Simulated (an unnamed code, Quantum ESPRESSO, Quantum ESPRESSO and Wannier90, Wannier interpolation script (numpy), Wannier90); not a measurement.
## Spin Hall response of ZrH

How well does ZrH turn a charge current into a spin current?

Calculated with Quantum ESPRESSO and Wannier90; PBE, plane waves, spinors with spin–orbit coupling; Wannier interpolation.

## Step 1: The starting structure

The structure is tetragonal, space group I-4m2 (No. 119). Conventional cell: a = 3.288 Å, b = 3.288 Å, c = 5.009 Å, α = 90.00°, β = 90.00°, γ = 90.00°. Nearest to Zr lie 4 H at 2.07 Å. H has 4 Zr at 2.07 Å nearest. Farther neighbours are not listed.

Structure file:

```cif
data_structure
_symmetry_space_group_name_H-M 'P 1'
_symmetry_Int_Tables_number 1
_cell_length_a 3.4171
_cell_length_b 3.4171
_cell_length_c 3.4171
_cell_angle_alpha 122.489
_cell_angle_beta 122.489
_cell_angle_gamma 85.741
_cell_volume 27.07
loop_
_atom_site_label
_atom_site_type_symbol
_atom_site_fract_x
_atom_site_fract_y
_atom_site_fract_z
_atom_site_occupancy
Zr1 Zr 0.00000 0.00000 0.00000 1
H2 H 0.75000 0.25000 0.50000 1
```

The cell is taken from the Materials Project. The cell comes from a database of computed structures and need not be a phase that has been made.

## Step 2: Self-consistent run

A spin Hall current needs spin–orbit coupling here, so the states are spinors from the start. The run fixes the density and the energy scale for the windows of the Wannier step.

File scf.in:

```
&control
  calculation = 'scf', prefix = 'w', outdir = './tmp', pseudo_dir = './pseudo'
/
&system
  ibrav = 0, nat = 2, ntyp = 2
  ecutwfc = 61
  occupations = 'smearing', smearing = 'fd', degauss = 0.003675
  nbnd = 31
  noncolin = .true., lspinorb = .true.
/
&electrons
  conv_thr = 1e-09, mixing_beta = 0.4, mixing_mode = 'plain', electron_maxstep = 100
/
CELL_PARAMETERS angstrom
 -1.64390800 1.64390800 2.50439900
 1.64390800 -1.64390800 2.50439900
 1.64390800 1.64390800 -2.50439900
ATOMIC_SPECIES
 Zr 1.0 Zr.upf
 H 1.0 H.upf
ATOMIC_POSITIONS crystal
 Zr 0.00000000 0.00000000 0.00000000
 H 0.75000000 0.25000000 0.50000000
K_POINTS automatic
 9 9 9 0 0 0
```

On the command line:

```bash
$ OMP_NUM_THREADS=1 mpirun -n 4 pw.x -nk 4 -in scf.in > scf.out
```

What it wrote:

```text
[excerpt: banner, timings and solver notes left out]
Program PWSCF v.7.5 starts
     bravais-lattice index     =            0
     lattice parameter (alat)  =       6.4575  a.u.
     unit-cell volume          =     182.6901 (a.u.)^3
     number of atoms/cell      =            2
     number of atomic types    =            2
     number of electrons       =        13.00
     number of Kohn-Sham states=           31
     kinetic-energy cutoff     =      61.0000  Ry
     charge density cutoff     =     244.0000  Ry
     scf convergence threshold =      1.0E-09
     mixing beta               =       0.4000
     number of iterations used =            8  plain     mixing
     Exchange-correlation= PBE
                           (   1   4   3   4   0   0   0)
     Non magnetic calculation with spin-orbit
     celldm(1)=   6.457469  celldm(2)=   0.000000  celldm(3)=   0.000000
     celldm(4)=   0.000000  celldm(5)=   0.000000  celldm(6)=   0.000000
     crystal axes: (cart. coord. in units of alat)
               a(1) = (  -0.481076   0.481076   0.732892 )
               a(2) = (   0.481076  -0.481076   0.732892 )
               a(3) = (   0.481076   0.481076  -0.732892 )
     reciprocal axes: (cart. coord. in units 2 pi/alat)
               b(1) = ( -0.000000  1.039336  0.682229 )
               b(2) = (  1.039336 -0.000000  0.682229 )
               b(3) = (  1.039336  1.039336  0.000000 )
     PseudoPot. # 1 for Zr read from file:
     ./pseudo/Zr.upf
     Pseudo is Norm-conserving + core correction, Zval = 12.0
     Generated using ONCVPSP code by D. R. Hamann
     PseudoPot. # 2 for H  read from file:
     ./pseudo/H.upf
     Pseudo is Norm-conserving, Zval =  1.0
     Generated using ONCVPSP code by D. R. Hamann
     atomic species   valence    mass     pseudopotential
     Zr               12.00     1.00000     Zr( 1.00)
     H                 1.00     1.00000     H ( 1.00)
      8 Sym. Ops. (no inversion) found
   Cartesian axes
     site n.     atom                  positions (alat units)
         1        Zr     tau(   1) = (   0.0000000   0.0000000   0.0000000  )
         2        H      tau(   2) = (   0.0000000   0.4810764   0.3664461  )
     number of k points=    75  Fermi-Dirac smearing, width (Ry)=  0.0037
                       cart. coord. in units 2pi/alat
        k(    1) = (   0.0000000   0.0000000   0.0000000), wk =   0.0013717
        k(    2) = (   0.1154818   0.1154818   0.0000000), wk =   0.0054870
[... cut ...]
    16.4425  16.4493  17.1891  17.2189  19.9861  20.0013  20.7381  20.8320
    22.1698  22.2427  25.3277  25.4017  28.7346  28.7394  31.4053
          k =-0.0000 0.6929-0.0000 (  1478 PWs)   bands (ev):
   -36.6225 -36.6225 -15.9689 -15.9306 -14.3515 -14.2846 -14.0699 -14.0519
     6.7461   6.8360  10.8957  10.9063  11.6002  11.6680  14.5453  14.5553
    15.7755  15.7897  17.8385  17.8543  19.2521  19.2938  20.6097  20.6350
    23.6609  23.6806  24.9796  24.9883  28.4714  28.5205  30.9899
          k = 0.1155 0.8084-0.0000 (  1483 PWs)   bands (ev):
   -36.6205 -36.6205 -15.9731 -15.9374 -14.3343 -14.2766 -14.1037 -14.0899
     6.8530   6.9391  10.3725  10.3774  11.7975  11.8450  14.8505  14.8551
    16.4582  16.4659  18.1030  18.1323  18.7721  18.8117  20.6461  20.7036
    22.5906  22.6421  25.4624  25.5512  29.5781  29.6098  30.9127
          k =-0.0000-0.0000 0.6064 (  1456 PWs)   bands (ev):
   -36.6296 -36.6296 -15.9459 -15.9459 -14.3106 -14.3106 -14.0197 -14.0197
     6.7769   6.7769   9.5289   9.5289  12.1102  12.1102  16.4430  16.4430
    16.4921  16.4921  16.6129  16.6129  21.0110  21.0110  21.1066  21.1066
    21.2922  21.2922  24.8852  24.8852  27.8100  27.8100  32.8918
          k = 0.0000 0.9239-0.0000 (  1452 PWs)   bands (ev):
   -36.6254 -36.6254 -15.9642 -15.9452 -14.3324 -14.3057 -14.0444 -14.0422
     6.8235   6.8681   9.6902   9.6910  12.0422  12.0639  16.1276  16.1444
    16.6302  16.6494  17.1247  17.1499  19.5474  19.5668  21.3288  21.3596
    21.5476  21.5563  25.1299  25.1525  28.5175  28.5372  32.2201
     the Fermi energy is    12.1695 ev
!    total energy              =    -102.45675734 Ry
     estimated scf accuracy    <          1.1E-11 Ry
     smearing contrib. (-TS)   =      -0.00088566 Ry
     internal energy E=F+TS    =    -102.45587168 Ry
     The total energy is F=E-TS. E is the sum of the following terms:
     one-electron contribution =     -20.53223967 Ry
     hartree contribution      =      14.76660029 Ry
     xc contribution           =     -20.74137312 Ry
     ewald contribution        =     -75.94885918 Ry
     convergence has been achieved in   9 iterations
     XML data file, charge density, pseudopotentials, collected wavefunctions
     Called by init_run:
     Called by electrons:
     Called by c_bands:
     Called by *egterg:
     Called by h_psi:
                                        0.00s GPU  (     723 calls)
     General routines
     Parallel routines
=------------------------------------------------------------------------------=
   JOB DONE.
=------------------------------------------------------------------------------=
=------------------------------------------------------------------------------=
   JOB DONE.
=------------------------------------------------------------------------------=
```

It took 29 s on 4 MPI ranks of Arm Neoverse V2, shared host.

This step gave:

| Property | Result |
| --- | --- |
| Fermi energy | 12.17 eV |

The run, held to time reversal, converged; its Fermi energy lies at 12.17 eV on this program's zero.

## Step 3: Reference path

A path that lies mostly off the mesh serves as the test of the interpolation.

File bands.in:

```
&control
  calculation = 'bands', prefix = 'w', outdir = './tmp', pseudo_dir = './pseudo', verbosity = 'low'
/
&system
  ibrav = 0, nat = 2, ntyp = 2
  ecutwfc = 61
  occupations = 'smearing', smearing = 'fd', degauss = 0.003675
  nbnd = 31
  noncolin = .true., lspinorb = .true.
/
&electrons
  conv_thr = 1e-09, mixing_beta = 0.4, mixing_mode = 'plain', electron_maxstep = 100, diago_full_acc = .true.
/
CELL_PARAMETERS angstrom
 -1.64390800 1.64390800 2.50439900
 1.64390800 -1.64390800 2.50439900
 1.64390800 1.64390800 -2.50439900
ATOMIC_SPECIES
 Zr 1.0 Zr.upf
 H 1.0 H.upf
ATOMIC_POSITIONS crystal
 Zr 0.00000000 0.00000000 0.00000000
 H 0.75000000 0.25000000 0.50000000
K_POINTS crystal_b
6
 0.00000000 0.00000000 0.00000000 10
 -0.00000000 0.00000000 0.50000000 10
 0.25000000 0.25000000 0.25000000 10
 0.00000000 0.50000000 -0.00000000 10
 0.00000000 0.00000000 0.00000000 10
 0.50000000 0.50000000 -0.50000000 10
```

On the command line:

```bash
$ OMP_NUM_THREADS=1 mpirun -n 4 pw.x -nk 4 -in bands.in > bands.out
```

What it wrote:

```text
[excerpt: banner, timings and solver notes left out]
[banner, memory and clock lines left out]
     bravais-lattice index     =            0
     lattice parameter (alat)  =       6.4575  a.u.
     unit-cell volume          =     182.6901 (a.u.)^3
     number of atoms/cell      =            2
     number of atomic types    =            2
     number of electrons       =        13.00
     number of Kohn-Sham states=           31
     kinetic-energy cutoff     =      61.0000  Ry
     charge density cutoff     =     244.0000  Ry
     Exchange-correlation= PBE
[...]
16.5241  16.5241  16.6343  16.6343  20.9650  20.9650  21.0502  21.0502
    21.2269  21.2269  24.9277  24.9277  27.8266  27.8266  32.8620
          k = 0.0000 0.0000 0.6822 (  1436 PWs)   bands (ev):
   -36.6269 -36.6269 -15.9552 -15.9552 -14.3229 -14.3229 -14.0251 -14.0251
     6.8194   6.8194   9.4834   9.4834  12.1665  12.1665  16.6011  16.6011
    16.7053  16.7053  16.8028  16.8028  20.7067  20.7067  20.8394  20.8394
    20.9307  20.9307  25.1296  25.1296  27.8916  27.8916  32.7345
     XML data file, pseudopotentials, collected wavefunctions
                                        0.00s GPU  (     686 calls)
                                        0.00s GPU  (     686 calls)
```

Wall time 16 s (4 MPI ranks).

## Step 4: States on the Wannier mesh

This interface needs every point of a uniform mesh, without symmetry, and many empty states for the outer window.

File nscf.in:

```
&control
  calculation = 'nscf', prefix = 'w', outdir = './tmp', pseudo_dir = './pseudo', verbosity = 'low'
/
&system
  ibrav = 0, nat = 2, ntyp = 2
  ecutwfc = 61
  occupations = 'smearing', smearing = 'fd', degauss = 0.003675
  nbnd = 50
  noncolin = .true., lspinorb = .true.
  nosym = .true., noinv = .true.
/
&electrons
  conv_thr = 1e-09, mixing_beta = 0.4, mixing_mode = 'plain', electron_maxstep = 100, diago_full_acc = .true.
/
CELL_PARAMETERS angstrom
 -1.64390800 1.64390800 2.50439900
 1.64390800 -1.64390800 2.50439900
 1.64390800 1.64390800 -2.50439900
ATOMIC_SPECIES
 Zr 1.0 Zr.upf
 H 1.0 H.upf
ATOMIC_POSITIONS crystal
 Zr 0.00000000 0.00000000 0.00000000
 H 0.75000000 0.25000000 0.50000000
K_POINTS crystal
216
 0.0000000000 0.0000000000 0.0000000000 0.00462963
 0.0000000000 0.0000000000 0.1666666667 0.00462963
 0.0000000000 0.0000000000 0.3333333333 0.00462963
 ... (the rest of the uniform mesh)
```

On the command line:

```bash
$ OMP_NUM_THREADS=1 mpirun -n 4 pw.x -nk 4 -in nscf.in > nscf.out
```

What it wrote:

```text
[excerpt: banner, timings and solver notes left out]
[banner, memory and clock lines left out]
     bravais-lattice index     =            0
     lattice parameter (alat)  =       6.4575  a.u.
     unit-cell volume          =     182.6901 (a.u.)^3
     number of atoms/cell      =            2
     number of atomic types    =            2
     number of electrons       =        13.00
     number of Kohn-Sham states=           50
     kinetic-energy cutoff     =      61.0000  Ry
     charge density cutoff     =     244.0000  Ry
[...]
Dense  grid:    11675 G-vectors     FFT dimensions: (  36,  36,  36)
     The potential is recalculated from file :
     ./tmp/w.save/charge-density
     Starting wfcs are   22 randomized atomic wfcs +   28 random wfcs
     Band Structure Calculation
     End of band structure calculation
     Number of k-points >= 100: set verbosity='high' to print the bands.
     the Fermi energy is    12.1566 ev
     (compare with:    12.1695 eV, computed in scf)
     XML data file, pseudopotentials, collected wavefunctions
                                        0.00s GPU  (    1839 calls)
                                        0.00s GPU  (    1839 calls)
```

Wall time 1.7 min (4 MPI ranks).

## Step 5: Overlaps, projections and spin matrices

Overlaps between neighbouring points give spreads and the position operator; the spin matrices serve the spin current.

File pw2wan.in:

```
&inputpp
  outdir = './tmp', prefix = 'w', seedname = 'w'
  write_mmn = .true., write_amn = .true., write_spn = .true., spn_formatted = .true.
/
```

On the command line:

```bash
$ OMP_NUM_THREADS=1 mpirun -n 4 pw2wannier90.x -in pw2wan.in > pw2wannier90.out
```

What it wrote:

```text
[excerpt: banner, timings and solver notes left out]
[banner, memory and clock lines left out]
     Reading nscf_save data
     ./tmp/w.save/
     IMPORTANT: XC functional enforced from input :
     Exchange-correlation= PBE
                           (   1   4   3   4   0   0   0)
     Any further DFT definition will be discarded
     Please, verify this is what you really want
     Reading collected, re-writing distributed wavefunctions
      Spin CASE ( non-collinear )
  Wannier mode is: standalone
  -----------------
  *** Reading nnkp
  -----------------
[...]
0.000000    0.000000    0.000000  1  1  1    1.000000
[... cut ...]
  *** Compute  A projections
  Number of local k points =      216
  AMN calculated
  ---------------
  *** Compute  M
  ---------------
  Number of local k points =      216
  MMN calculated
  ------------------
  *** Compute  Spin
  ------------------
  Number of local k points =      216
  SPIN calculated
  *** Orbital terms are not computed
  *** SHC terms are not computed
  ----------------
  *** Write bands
  ----------------
  *** Plot info is not printed
  *** Parity info is not printed
  ------------
  *** Stop pp
  ------------
     Internal routines:
     Internal routines:
```

The job ended after 31 s (4 MPI ranks).

## Step 6: Wannier90

Wannier90 first disentangles the subspace, then fixes the gauge.

File w.win:

```
num_wann = 20
num_bands = 42
exclude_bands = 1-8
dis_win_max = 43.36
dis_froz_max = 15.17
dis_num_iter = 200
dis_conv_tol = 1e-7
dis_mix_ratio = 0.8
num_iter = 200
conv_tol = 1e-6
conv_window = 4
num_print_cycles = 50
guiding_centres = true
spinors = true
spn_formatted = true
write_u_matrices = true
begin projections
f=0.000000,0.000000,0.000000:s;p;d
f=0.750000,0.250000,0.500000:s
end projections
begin unit_cell_cart
ang
 -1.64390800 1.64390800 2.50439900
 1.64390800 -1.64390800 2.50439900
 1.64390800 1.64390800 -2.50439900
end unit_cell_cart
begin atoms_frac
Zr 0.00000000 0.00000000 0.00000000
H 0.75000000 0.25000000 0.50000000
end atoms_frac
mp_grid = 6 6 6
begin kpoints
 0.0000000000 0.0000000000 0.0000000000
 0.0000000000 0.0000000000 0.1666666667
 0.0000000000 0.0000000000 0.3333333333
 ... (the rest of the uniform mesh)
end kpoints
```

On the command line:

```bash
$ OMP_NUM_THREADS=1 mpirun -n 4 wannier90.x w > wannier90.out
```

What it wrote:

```text
[excerpt: banners, tables of k-points and intermediate centres left out]
                                    SYSTEM
                                    ------
                              Lattice Vectors (Ang)
                    a_1    -1.643908   1.643908   2.504399
                    a_2     1.643908  -1.643908   2.504399
                    a_3     1.643908   1.643908  -2.504399
                   Unit Cell Volume:      27.07189  (Ang^3)
                        Reciprocal-Space Vectors (Ang^-1)
                    b_1    -0.000000   1.911051   1.254430
                    b_2     1.911051  -0.000000   1.254430
                    b_3     1.911051   1.911051  -0.000000
 *----------------------------------------------------------------------------*
 |   Site       Fractional Coordinate          Cartesian Coordinate (Ang)     |
 +----------------------------------------------------------------------------+
 | zr   1   0.00000   0.00000   0.00000   |    0.00000   0.00000   0.00000    |
 | h    1   0.75000   0.25000   0.50000   |    0.00000   1.64391   1.25220    |
 *----------------------------------------------------------------------------*
                                ------------
                                K-POINT GRID
                                ------------
             Grid size =  6 x  6 x  6      Total points =  216
 *---------------------------------- MAIN ------------------------------------*
 |  Number of Wannier Functions               :                20             |
 |  Number of Objective Wannier Functions     :                20             |
 |  Number of input Bloch states              :                42             |
[... cut ...]
             <<<      Delta < 1.000E-07  over  3 iterations     >>>
             <<< Disentanglement convergence criteria satisfied >>>
        Final Omega_I    22.21642742 (Ang^2)
 +----------------------------------------------------------------------------+
 Writing checkpoint file w.chk... done
 *------------------------------- WANNIERISE ---------------------------------*
[... further iterations ...]
 Initial State
[... further iterations ...]
    100    -0.825E-01     0.2221153165       29.1987482555       5.02  <-- CONV
    150    -0.659E-02     0.0523068962       26.9704569093       6.26  <-- CONV
    200    -0.236E-03     0.0086340989       26.8862660826       7.50  <-- CONV
 Final State
  WF centre and spread    1  (  0.025884,  0.008407,  0.923098 )     1.48502240
  WF centre and spread    2  (  0.028374,  0.007777,  0.923248 )     1.48429990
  WF centre and spread    3  ( -0.007988, -0.028175, -0.923258 )     1.48385963
  WF centre and spread    4  ( -0.008257, -0.024313, -0.923321 )     1.48466725
  WF centre and spread    5  ( -0.661635, -0.653267,  0.022718 )     1.51360883
  WF centre and spread    6  ( -0.662017, -0.653234,  0.022740 )     1.51359610
  WF centre and spread    7  (  0.652779,  0.662355, -0.023055 )     1.51364723
  WF centre and spread    8  (  0.653003,  0.661827, -0.021931 )     1.51357025
  WF centre and spread    9  (  0.657030, -0.656114,  0.000985 )     1.51313430
  WF centre and spread   10  (  0.656160, -0.657053, -0.001859 )     1.51313450
  WF centre and spread   11  ( -0.009720, -0.000186,  0.036803 )     1.26621269
  WF centre and spread   12  ( -0.013271,  0.000240,  0.036895 )     1.26623126
  WF centre and spread   13  (  0.000243,  0.010600, -0.036965 )     1.26620402
  WF centre and spread   14  (  0.000431,  0.006046, -0.036489 )     1.26601513
  WF centre and spread   15  (  0.002682, -0.002654,  0.000053 )     1.21959033
  WF centre and spread   16  (  0.004806, -0.000313,  0.000350 )     1.21960470
  WF centre and spread   17  ( -0.659204,  0.658950, -0.000479 )     1.51346588
  WF centre and spread   18  ( -0.659176,  0.658907,  0.000349 )     1.51339435
  WF centre and spread   19  ( -0.000002,  1.643916,  1.252207 )     0.66849765
  WF centre and spread   20  ( -0.000006,  1.643913,  1.252200 )     0.66850968
  Sum of centres and spreads (  0.000115,  3.287631,  2.504289 )    26.88626609
         Spreads (Ang^2)       Omega I      =    22.216427419
        ================       Omega D      =     0.009567198
                               Omega OD     =     4.660271466
    Final Spread (Ang^2)       Omega Total  =    26.886266083
 Writing checkpoint file w.chk... done
 *---------------------------------------------------------------------------*
 |                               PLOTTING                                    |
 *---------------------------------------------------------------------------*
 *===========================================================================*
 *===========================================================================*
 All done: wannier90 exiting
```

Read from the output:

```
gauge-invariant spread : 22.22 Å²
diagonal spread        : 0.009567 Å²
off-diagonal spread    : 4.660 Å²
total spread           : 26.89 Å²
```

(Continued in part 2 of 3.)

[Logs and program files are shortened in this print: banners, set-up blocks, solver, clock and traceback lines can be left out without a mark of their own.]

[Logs are printed without paths, hosts, clocks, repeated set-up lines and the standing remarks that a program may print on its own settings, such as how far it seeks lower states.]

[Hosts, paths, dates, database ids (printed as entryN), source tags and the programs' standing remarks are cut or masked in the printed files.]

[Where a cell is said to come from a database of computed structures, the database is the Materials Project.]

[Lattice constants of own cells that a recipe calls measured were typed without a cited source.]
